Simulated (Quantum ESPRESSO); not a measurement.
# LaS (Fm-3m): converging a phonon run, part 2 of 3

Aim: how the phonons of LaS (Fm-3m) move with one setting, and at what cost.

Quantum ESPRESSO 7.5; DFT LDA, scalar-relativistic, plane waves, GBRV ultrasoft pseudopotentials.

So far. Step 2 (A first look): No gap opens on this mesh, so smearing is kept; the start stands at -3.9 GPa. Step 4 (Self-consistent run for the response): The cell stands at 0.004 GPa, close enough for phonons. The relaxed cell has a = 5.769 Å (conventional setting).

## Step 5: Zone-centre response

At q = 0 one unit cell holds all displacements; symmetry groups them into irreducible representations that are solved one by one. With smeared occupations no response to a homogeneous field can be asked.

Input file ph.in:

```
phonons
&INPUTPH
  prefix       = 'x'
  outdir       = './tmp'
  fildyn       = 'g.dyn'
  tr2_ph       = 1.0d-18
  alpha_mix(1) = 0.4
  nmix_ph      = 8
/
0.000000000000 0.000000000000 0.000000000000
```

Command:

```sh
$ OMP_NUM_THREADS=1 mpirun -n 4 ph.x -nk 4 -in ph.in > ph.out
```

What it wrote:

```text
[banners, grids, parts of the stress and lines that vanish by symmetry left out]
[banner, memory and clock lines left out]
Program PHONON v.7.5

     ./tmp/x.save/

     IMPORTANT: XC functional enforced from input :
     Exchange-correlation= PZ
                           (   1   1   0   0   0   0   0)
     Any further DFT definition will be discarded
     Please, verify this is what you really want

     G-vector sticks info

     Check: negative core charge=   -0.000001

     negative rho (up, down):  5.704E-02 0.000E+00
     Reading collected, re-writing distributed wavefunctions in ./tmp/

     Number and degeneracy of irreps per q-point
       N         xq(1)         xq(2)         xq(3)   N irreps
       1   0.000000000   0.000000000   0.000000000       2
        3   3

     Calculation of q =    0.0000000   0.0000000   0.0000000

     phonons

     bravais-lattice index     =            0
     lattice parameter (alat)  =       7.7085  a.u.
     unit-cell volume          =     323.8895 (a.u.)^3
     number of atoms/cell      =            2
     number of atomic types    =            2
     kinetic-energy cut-off    =      40.0000  Ry
     charge density cut-off    =     240.0000  Ry
     convergence threshold     =      1.0E-18
     beta                      =       0.4000
     number of iterations used =            8
     Exchange-correlation= PZ
                           (   1   1   0   0   0   0   0)

     celldm(1)=    7.70851  celldm(2)=    0.00000  celldm(3)=    0.00000
     celldm(4)=    0.00000  celldm(5)=    0.00000  celldm(6)=    0.00000

     crystal axes: (cart. coord. in units of alat)
               a(1) = ( -0.7071  0.0000  0.7071 )
               a(2) = (  0.0000  0.7071  0.7071 )
               a(3) = ( -0.7071  0.7071  0.0000 )

     reciprocal axes: (cart. coord. in units 2 pi/alat)
               b(1) = ( -0.7071 -0.7071  0.7071 )
               b(2) = (  0.7071  0.7071  0.7071 )
               b(3) = ( -0.7071  0.7071 -0.7071 )

     Atoms inside the unit cell:

     Cartesian axes

     site n.  atom      mass           positions (alat units)
        1  La    138.9055   tau(    1) = (    0.00000    0.00000    0.00000  )
        2  S      32.0600   tau(    2) = (   -0.70711    0.70711    0.70711  )

     Computing dynamical matrix for
                    q = (   0.0000000   0.0000000   0.0000000 )

     49 Sym.Ops. (with q -> -q+G )

     G cutoff =  361.2374  (  20179 G-vectors)     FFT grid: ( 40, 40, 40)
     G cutoff =  240.8250  (  11017 G-vectors)  smooth grid: ( 32, 32, 32)

     number of k points=    72  Marzari-Vanderbilt smearing, width (Ry)=  0.0200
                       cart. coord. in units 2pi/alat
        k(    1) = (   0.0000000   0.0000000   0.0000000), wk =   0.0011574
        k(    2) = (  -0.0589256   0.0589256  -0.0589256), wk =   0.0092593
        k(    3) = (  -0.1178511   0.1178511  -0.1178511), wk =   0.0092593
        [... further k-points left out ...]

     PseudoPot. # 1 for La read from file:
     ./pseudo/La.upf
     Pseudo is Ultrasoft + core correction, Zval = 11.0
     Using radial grid of  995 points,  8 beta functions with:
                l(1) =   0
                l(2) =   0
                l(3) =   1
                l(4) =   1
                l(5) =   2
                l(6) =   2
                l(7) =   3
                l(8) =   3
     Q(r) pseudized with  8 coefficients,  rinner =    1.700   1.700   1.700
                                                       1.700   1.700   1.700
                                                       1.700

     PseudoPot. # 2 for S  read from file:
     ./pseudo/S.upf
     Pseudo is Ultrasoft + core correction, Zval =  6.0
     Using radial grid of  907 points,  6 beta functions with:
                l(1) =   0
                l(2) =   0
                l(3) =   1
                l(4) =   1
                l(5) =   2
                l(6) =   2
     Q(r) pseudized with  8 coefficients,  rinner =    1.300   1.300   1.300
                                                       1.300   1.300

     Mode symmetry, O_h (m-3m)  point group:

     Atomic displacements:
     There are    2 irreducible representations

     Representation     1      3 modes -  To be done

     Representation     2      3 modes -  To be done

     Alpha used in Ewald sum =   2.4000

     negative rho (up, down):  5.704E-02 0.000E+00

     Representation #   1 modes #   1   2   3

     Self-consistent Calculation
      iter #   1   av.it.:   6.4
      thresh= 1.000E-02 alpha_mix =  0.400 |ddv_scf|^2 =  2.077E-07
      iter #   2   av.it.:  13.5
      thresh= 4.557E-05 alpha_mix =  0.400 |ddv_scf|^2 =  1.046E-08
      iter #   3   av.it.:  13.3
      thresh= 1.023E-05 alpha_mix =  0.400 |ddv_scf|^2 =  9.016E-10
      iter #   4   av.it.:  13.8
      thresh= 3.003E-06 alpha_mix =  0.400 |ddv_scf|^2 =  3.089E-11
      iter #   5   av.it.:  14.1
      thresh= 5.558E-07 alpha_mix =  0.400 |ddv_scf|^2 =  4.039E-13
      iter #   6   av.it.:  14.2
      thresh= 6.355E-08 alpha_mix =  0.400 |ddv_scf|^2 =  4.101E-14
      iter #   7   av.it.:  14.8
      thresh= 2.025E-08 alpha_mix =  0.400 |ddv_scf|^2 =  2.371E-16
      iter #   8   av.it.:  14.8
      thresh= 1.540E-09 alpha_mix =  0.400 |ddv_scf|^2 =  7.821E-19

     End of self-consistent calculation

     Convergence has been achieved

     Representation #   2 modes #   4   5   6

     Self-consistent Calculation
      iter #   1   av.it.:   7.5
      thresh= 1.000E-02 alpha_mix =  0.400 |ddv_scf|^2 =  4.574E-07
      iter #   2   av.it.:  13.2
      thresh= 6.763E-05 alpha_mix =  0.400 |ddv_scf|^2 =  3.167E-08
      iter #   3   av.it.:  13.0
      thresh= 1.780E-05 alpha_mix =  0.400 |ddv_scf|^2 =  4.240E-09
      iter #   4   av.it.:  13.9
      thresh= 6.512E-06 alpha_mix =  0.400 |ddv_scf|^2 =  8.034E-11
      iter #   5   av.it.:  14.1
      thresh= 8.963E-07 alpha_mix =  0.400 |ddv_scf|^2 =  1.150E-12
      iter #   6   av.it.:  14.1
      thresh= 1.072E-07 alpha_mix =  0.400 |ddv_scf|^2 =  1.037E-13
      iter #   7   av.it.:  14.5
      thresh= 3.221E-08 alpha_mix =  0.400 |ddv_scf|^2 =  4.047E-16
      iter #   8   av.it.:  14.3
      thresh= 2.012E-09 alpha_mix =  0.400 |ddv_scf|^2 =  1.540E-18
      iter #   9   av.it.:  14.3
      thresh= 1.241E-10 alpha_mix =  0.400 |ddv_scf|^2 =  1.311E-19

     End of self-consistent calculation

     Convergence has been achieved

     Number of q in the star =    1
     List of q in the star:
          1   0.000000000   0.000000000   0.000000000

     Diagonalizing the dynamical matrix

     q = (    0.000000000   0.000000000   0.000000000 )

 **************************************************************************
     freq (    1) =      -0.136143 [THz] =      -4.541249 [cm-1]
     freq (    2) =      -0.136143 [THz] =      -4.541249 [cm-1]
     freq (    3) =      -0.136143 [THz] =      -4.541249 [cm-1]
     freq (    4) =       8.268046 [THz] =     275.792328 [cm-1]
     freq (    5) =       8.268046 [THz] =     275.792328 [cm-1]
     freq (    6) =       8.268046 [THz] =     275.792328 [cm-1]
 **************************************************************************

     Mode symmetry, O_h (m-3m)  point group:

     freq (   1-   3) =         -4.5  [cm-1]   --> T_1u G_15  G_4- I
     freq (   4-   6) =        275.8  [cm-1]   --> T_1u G_15  G_4- I
```

Run time: 81 s. Hardware: 4 MPI ranks of AMD EPYC 7B13 (Zen 3), shared host.

This step gave:

- largest acoustic frequency at the zone centre before the sum rule: -4.54 cm⁻¹
- highest optical zone-centre mode (no LO-TO term): 275.8 cm⁻¹
- lowest optical zone-centre mode: 275.8 cm⁻¹

The acoustic modes at Γ come out as far as 4.5 cm⁻¹ from zero, where they should vanish, a small numerical error.

## Step 6: Zone-centre analysis

A rigid shift of the crystal must cost nothing, but grids and finite bases break this; the acoustic sum rule is imposed before the matrix is diagonalised again.

Input file dynmat.in:

```
&INPUT
  fildyn = 'g.dyn'
  asr    = 'simple'
  fileig = 'dynmat.eig'
/
```

Command:

```sh
$ dynmat.x -in dynmat.in > dynmat.out
```

What it wrote:

```text
[banner, memory and clock lines left out]
Program DYNMAT v.7.5

     Reading Dynamical Matrix from file g.dyn
     ...Force constants read
     ...epsilon and Z* not read (not found on file)
     A direction for q was not specified:TO-LO splitting will be absent

     Polarizability (A^3 units)
     multiply by 1.000000 for Clausius-Mossotti correction
         0.000000    0.000000    0.000000
         0.000000    0.000000    0.000000
         0.000000    0.000000    0.000000

     IR activities are in (D/A)^2/amu units

# mode   [cm-1]    [THz]      IR
    1     -0.00   -0.0000    0.0000
    2     -0.00   -0.0000    0.0000
    3      0.00    0.0000    0.0000
    4    275.89    8.2710    0.0000
    5    275.89    8.2710    0.0000
    6    275.89    8.2710    0.0000
```

Run time: 0.62 s. Hardware: 1 thread.

This step gave:

```yaml
highest_optical_zone_centre_mode_no_lo_to_term: 275.9 cm⁻¹
lowest_optical_zone_centre_mode: 275.9 cm⁻¹
```

Unit eigenvectors of the mass-weighted matrix after the sum rule; no LO-TO term. The modes at Γ (shares of kinetic energy by element, %):

```
mode  frequency (cm⁻¹)  symmetry  La %  S %
   1               0.0  acoustic    81   19
   2               0.0  acoustic    81   19
   3               0.0  acoustic    81   19
   4             275.9       T1u    19   81
   5             275.9       T1u    19   81
   6             275.9       T1u    19   81
```

Displacements in mode 5 (275.9 cm⁻¹), the largest set to 1:
```
La1  0.00  0.00 -0.23
S2   0.00  0.00  1.00
```

The rule moves no optical mode by more than 0.2 cm⁻¹.

## Step 7: Self-consistent run for the response, k mesh 2×2×2

The response is a sum over the zone, so the k mesh is scanned at a fixed cell.

Input file scf.in:

```
&CONTROL
  calculation = 'scf'
  prefix      = 'x'
  outdir      = './tmp'
  pseudo_dir  = './pseudo'
  tprnfor     = .true.
  tstress     = .true.
/
&SYSTEM
  ibrav       = 0
  nat         = 2
  ntyp        = 2
  ecutwfc     = 40.0
  ecutrho     = 240.0
  occupations = 'smearing'
  smearing    = 'mv'
  degauss     = 0.02
/
&ELECTRONS
  conv_thr         = 1.0d-12
  mixing_beta      = 0.7
  electron_maxstep = 100
/
ATOMIC_SPECIES
 La    138.9055  La.upf
 S      32.0600  S.upf
CELL_PARAMETERS angstrom
    -2.884408445    0.000000000    2.884408445
     0.000000000    2.884408445    2.884408445
    -2.884408445    2.884408445    0.000000000
ATOMIC_POSITIONS crystal
 La     0.000000000   0.000000000   0.000000000
 S      0.500000000   0.500000000   0.500000000
K_POINTS automatic
 2 2 2 0 0 0
```

Command:

```sh
$ OMP_NUM_THREADS=1 mpirun -n 4 pw.x -nk 2 -in scf.in > scf.out
```

What it wrote:

```text
[banners, grids, parts of the stress and lines that vanish by symmetry left out]
[banner, memory and clock lines left out]
Program PWSCF v.7.5

[...]
kinetic-energy cutoff     =      40.0000  Ry
     charge density cutoff     =     240.0000  Ry
     scf convergence threshold =      1.0E-12
[...]
Exchange-correlation=  SLA  PZ   NOGX NOGC
                           (   1   1   0   0   0   0   0)
[...]
48 Sym. Ops., with inversion, found
[...]
number of k points=     3  Marzari-Vanderbilt smearing, width (Ry)=  0.0200
[...]
End of self-consistent calculation
[...]
the Fermi energy is    12.2910 ev
!    total energy              =    -126.65774661 Ry
[...]
convergence has been achieved in  18 iterations
[...]
atom    1 type  1   force =     0.00000000    0.00000000   -0.00000000
     atom    2 type  2   force =    -0.00000000   -0.00000000    0.00000000
     Total force =     0.000000     Total SCF correction =     0.000000
[...]
total   stress  (Ry/bohr**3)                   (kbar)     P=       -4.83
[...]
XML data file, charge density, pseudopotentials, collected wavefunctions
```

Run time: 5.8 s. Hardware: 4 MPI ranks.

## Step 8: Linear response at Γ, k mesh 2×2×2

It starts from a fresh copy of the ground state of step 7.

Changes to ph.in since step 5:

```diff
@@ -4,3 +4,3 @@
   outdir       = './tmp'
-  fildyn       = 'g.dyn'
+  fildyn       = 's.dyn'
   tr2_ph       = 1.0d-18
```

Command:

```sh
$ OMP_NUM_THREADS=1 mpirun -n 4 ph.x -nk 2 -in ph.in > ph.out
```

What it wrote:

```text
[banners, grids, parts of the stress and lines that vanish by symmetry left out]
[banner, memory and clock lines left out]
Program PHONON v.7.5

[...]
Exchange-correlation= PZ
                           (   1   1   0   0   0   0   0)
[...]
kinetic-energy cut-off    =      40.0000  Ry
     charge density cut-off    =     240.0000  Ry
     convergence threshold     =      1.0E-18
[...]
Exchange-correlation= PZ
                           (   1   1   0   0   0   0   0)
[...]
q = (   0.0000000   0.0000000   0.0000000 )
     49 Sym.Ops. (with q -> -q+G )
     G cutoff =  361.2374  (  10090 G-vectors)     FFT grid: ( 40, 40, 40)
     G cutoff =  240.8250  (   5507 G-vectors)  smooth grid: ( 32, 32, 32)
     number of k points=     3  Marzari-Vanderbilt smearing, width (Ry)=  0.0200
[...]
Mode symmetry, O_h (m-3m)  point group:
[...]
Representation #   1 modes #   1   2   3
[...]
End of self-consistent calculation
     Convergence has been achieved
     Representation #   2 modes #   4   5   6
[...]
End of self-consistent calculation
     Convergence has been achieved
[...]
q = (    0.000000000   0.000000000   0.000000000 )
[...]
freq (    1) =      -0.149619 [THz] =      -4.990743 [cm-1]
     freq (    2) =      -0.149619 [THz] =      -4.990743 [cm-1]
     freq (    3) =      -0.149619 [THz] =      -4.990743 [cm-1]
     freq (    4) =       8.777202 [THz] =     292.775946 [cm-1]
     freq (    5) =       8.777202 [THz] =     292.775946 [cm-1]
     freq (    6) =       8.777202 [THz] =     292.775946 [cm-1]
[...]
Mode symmetry, O_h (m-3m)  point group:
     freq (   1-   3) =         -5.0  [cm-1]   --> T_1u G_15  G_4- I
     freq (   4-   6) =        292.8  [cm-1]   --> T_1u G_15  G_4- I
```

Wall time 15 s (4 MPI ranks).

## Step 9: Ground state, k mesh 3×3×3

Changes to scf.in since step 7:

```diff
@@ -34,2 +34,2 @@
 K_POINTS automatic
- 2 2 2 0 0 0
+ 3 3 3 0 0 0
```

Command:

```sh
$ OMP_NUM_THREADS=1 mpirun -n 4 pw.x -nk 4 -in scf.in > scf.out
```

What it wrote:

```text
[banners, grids, parts of the stress and lines that vanish by symmetry left out]
[banner, memory and clock lines left out]
Program PWSCF v.7.5

[...]
kinetic-energy cutoff     =      40.0000  Ry
     charge density cutoff     =     240.0000  Ry
     scf convergence threshold =      1.0E-12
[...]
Exchange-correlation=  SLA  PZ   NOGX NOGC
                           (   1   1   0   0   0   0   0)
[...]
48 Sym. Ops., with inversion, found
[...]
number of k points=     4  Marzari-Vanderbilt smearing, width (Ry)=  0.0200
[...]
c_bands:  1 eigenvalues not converged
[...]
End of self-consistent calculation
[...]
the Fermi energy is    12.5186 ev
!    total energy              =    -126.62719342 Ry
[...]
convergence has been achieved in  25 iterations
[...]
atom    1 type  1   force =     0.00000000    0.00000000    0.00000000
     atom    2 type  2   force =     0.00000000    0.00000000    0.00000000
     Total force =     0.000000     Total SCF correction =     0.000000
[...]
total   stress  (Ry/bohr**3)                   (kbar)     P=        9.24
[...]
XML data file, charge density, pseudopotentials, collected wavefunctions
```

It took 7.7 s on 4 MPI ranks; 30 s of CPU time.

## Step 10: Zone-centre response, k mesh 3×3×3

It starts from a fresh copy of the ground state of step 9.

ph.in is that of step 8.

Command:

```sh
$ OMP_NUM_THREADS=1 mpirun -n 4 ph.x -nk 4 -in ph.in > ph.out
```

What it wrote:

```text
[banners, grids, parts of the stress and lines that vanish by symmetry left out]
[banner, memory and clock lines left out]
Program PHONON v.7.5

[...]
Exchange-correlation= PZ
                           (   1   1   0   0   0   0   0)
[...]
kinetic-energy cut-off    =      40.0000  Ry
     charge density cut-off    =     240.0000  Ry
     convergence threshold     =      1.0E-18
[...]
Exchange-correlation= PZ
                           (   1   1   0   0   0   0   0)
[...]
q = (   0.0000000   0.0000000   0.0000000 )
     49 Sym.Ops. (with q -> -q+G )
     G cutoff =  361.2374  (  20179 G-vectors)     FFT grid: ( 40, 40, 40)
     G cutoff =  240.8250  (  11017 G-vectors)  smooth grid: ( 32, 32, 32)
     number of k points=     4  Marzari-Vanderbilt smearing, width (Ry)=  0.0200
[...]
Mode symmetry, O_h (m-3m)  point group:
[...]
Representation #   1 modes #   1   2   3
[...]
End of self-consistent calculation
     Convergence has been achieved
     Representation #   2 modes #   4   5   6
[...]
End of self-consistent calculation
     Convergence has been achieved
[...]
q = (    0.000000000   0.000000000   0.000000000 )
[...]
freq (    1) =      -0.135827 [THz] =      -4.530686 [cm-1]
     freq (    2) =      -0.135827 [THz] =      -4.530686 [cm-1]
     freq (    3) =      -0.135827 [THz] =      -4.530686 [cm-1]
     freq (    4) =       8.817936 [THz] =     294.134689 [cm-1]
     freq (    5) =       8.817936 [THz] =     294.134689 [cm-1]
     freq (    6) =       8.817936 [THz] =     294.134689 [cm-1]
[...]
Mode symmetry, O_h (m-3m)  point group:
     freq (   1-   3) =         -4.5  [cm-1]   --> T_1u G_15  G_4- I
     freq (   4-   6) =        294.1  [cm-1]   --> T_1u G_15  G_4- I
```

Run time: 24 s. Hardware: 4 MPI ranks.

## Step 11: Self-consistent run for the response, k mesh 4×4×4

Changes to scf.in since step 9:

```diff
@@ -34,2 +34,2 @@
 K_POINTS automatic
- 3 3 3 0 0 0
+ 4 4 4 0 0 0
```

Command:

```sh
$ OMP_NUM_THREADS=1 mpirun -n 4 pw.x -nk 4 -in scf.in > scf.out
```

What it wrote:

```text
[banners, grids, parts of the stress and lines that vanish by symmetry left out]
[banner, memory and clock lines left out]
Program PWSCF v.7.5

[...]
kinetic-energy cutoff     =      40.0000  Ry
     charge density cutoff     =     240.0000  Ry
     scf convergence threshold =      1.0E-12
[...]
Exchange-correlation=  SLA  PZ   NOGX NOGC
                           (   1   1   0   0   0   0   0)
[...]
48 Sym. Ops., with inversion, found
[...]
number of k points=     8  Marzari-Vanderbilt smearing, width (Ry)=  0.0200
[...]
c_bands:  1 eigenvalues not converged
[...]
End of self-consistent calculation
[...]
the Fermi energy is    12.0252 ev
!    total energy              =    -126.63565135 Ry
[...]
convergence has been achieved in  19 iterations
[...]
atom    1 type  1   force =    -0.00000000    0.00000000   -0.00000000
     atom    2 type  2   force =     0.00000000   -0.00000000    0.00000000
     Total force =     0.000000     Total SCF correction =     0.000000
[...]
total   stress  (Ry/bohr**3)                   (kbar)     P=        0.88
[...]
XML data file, charge density, pseudopotentials, collected wavefunctions
```

Elapsed: 7.1 s, on 4 MPI ranks; 28 s of CPU time.

## Step 12: Linear response at Γ, k mesh 4×4×4

It starts from a fresh copy of the ground state of step 11.

ph.in is that of step 10.

Command:

```sh
$ OMP_NUM_THREADS=1 mpirun -n 4 ph.x -nk 4 -in ph.in > ph.out
```

What it wrote:

```text
[banners, grids, parts of the stress and lines that vanish by symmetry left out]
[banner, memory and clock lines left out]
Program PHONON v.7.5

[...]
Exchange-correlation= PZ
                           (   1   1   0   0   0   0   0)
[...]
kinetic-energy cut-off    =      40.0000  Ry
     charge density cut-off    =     240.0000  Ry
     convergence threshold     =      1.0E-18
[...]
Exchange-correlation= PZ
                           (   1   1   0   0   0   0   0)
[...]
q = (   0.0000000   0.0000000   0.0000000 )
     49 Sym.Ops. (with q -> -q+G )
     G cutoff =  361.2374  (  20179 G-vectors)     FFT grid: ( 40, 40, 40)
     G cutoff =  240.8250  (  11017 G-vectors)  smooth grid: ( 32, 32, 32)
     number of k points=     8  Marzari-Vanderbilt smearing, width (Ry)=  0.0200
[...]
Mode symmetry, O_h (m-3m)  point group:
[...]
Representation #   1 modes #   1   2   3
[...]
End of self-consistent calculation
     Convergence has been achieved
     Representation #   2 modes #   4   5   6
[...]
End of self-consistent calculation
     Convergence has been achieved
[...]
q = (    0.000000000   0.000000000   0.000000000 )
[...]
freq (    1) =      -0.138882 [THz] =      -4.632611 [cm-1]
     freq (    2) =      -0.138882 [THz] =      -4.632611 [cm-1]
     freq (    3) =      -0.138882 [THz] =      -4.632611 [cm-1]
     freq (    4) =       8.197770 [THz] =     273.448160 [cm-1]
     freq (    5) =       8.197770 [THz] =     273.448160 [cm-1]
     freq (    6) =       8.197770 [THz] =     273.448160 [cm-1]
[...]
Mode symmetry, O_h (m-3m)  point group:
     freq (   1-   3) =         -4.6  [cm-1]   --> T_1u G_15  G_4- I
     freq (   4-   6) =        273.4  [cm-1]   --> T_1u G_15  G_4- I
```

The job ended after 27 s (4 MPI ranks).

(Continued in part 3 of 3.)

[Host names and launcher messages were left out of these logs when they were recorded.]

[Logs are printed without paths, hosts, clocks, repeated set-up lines and the standing remarks that a program may print on its own settings, such as how far it seeks lower states.]

[Hosts, paths, dates, database ids (printed as entryN), source tags and the programs' standing remarks are cut or masked in the printed files.]
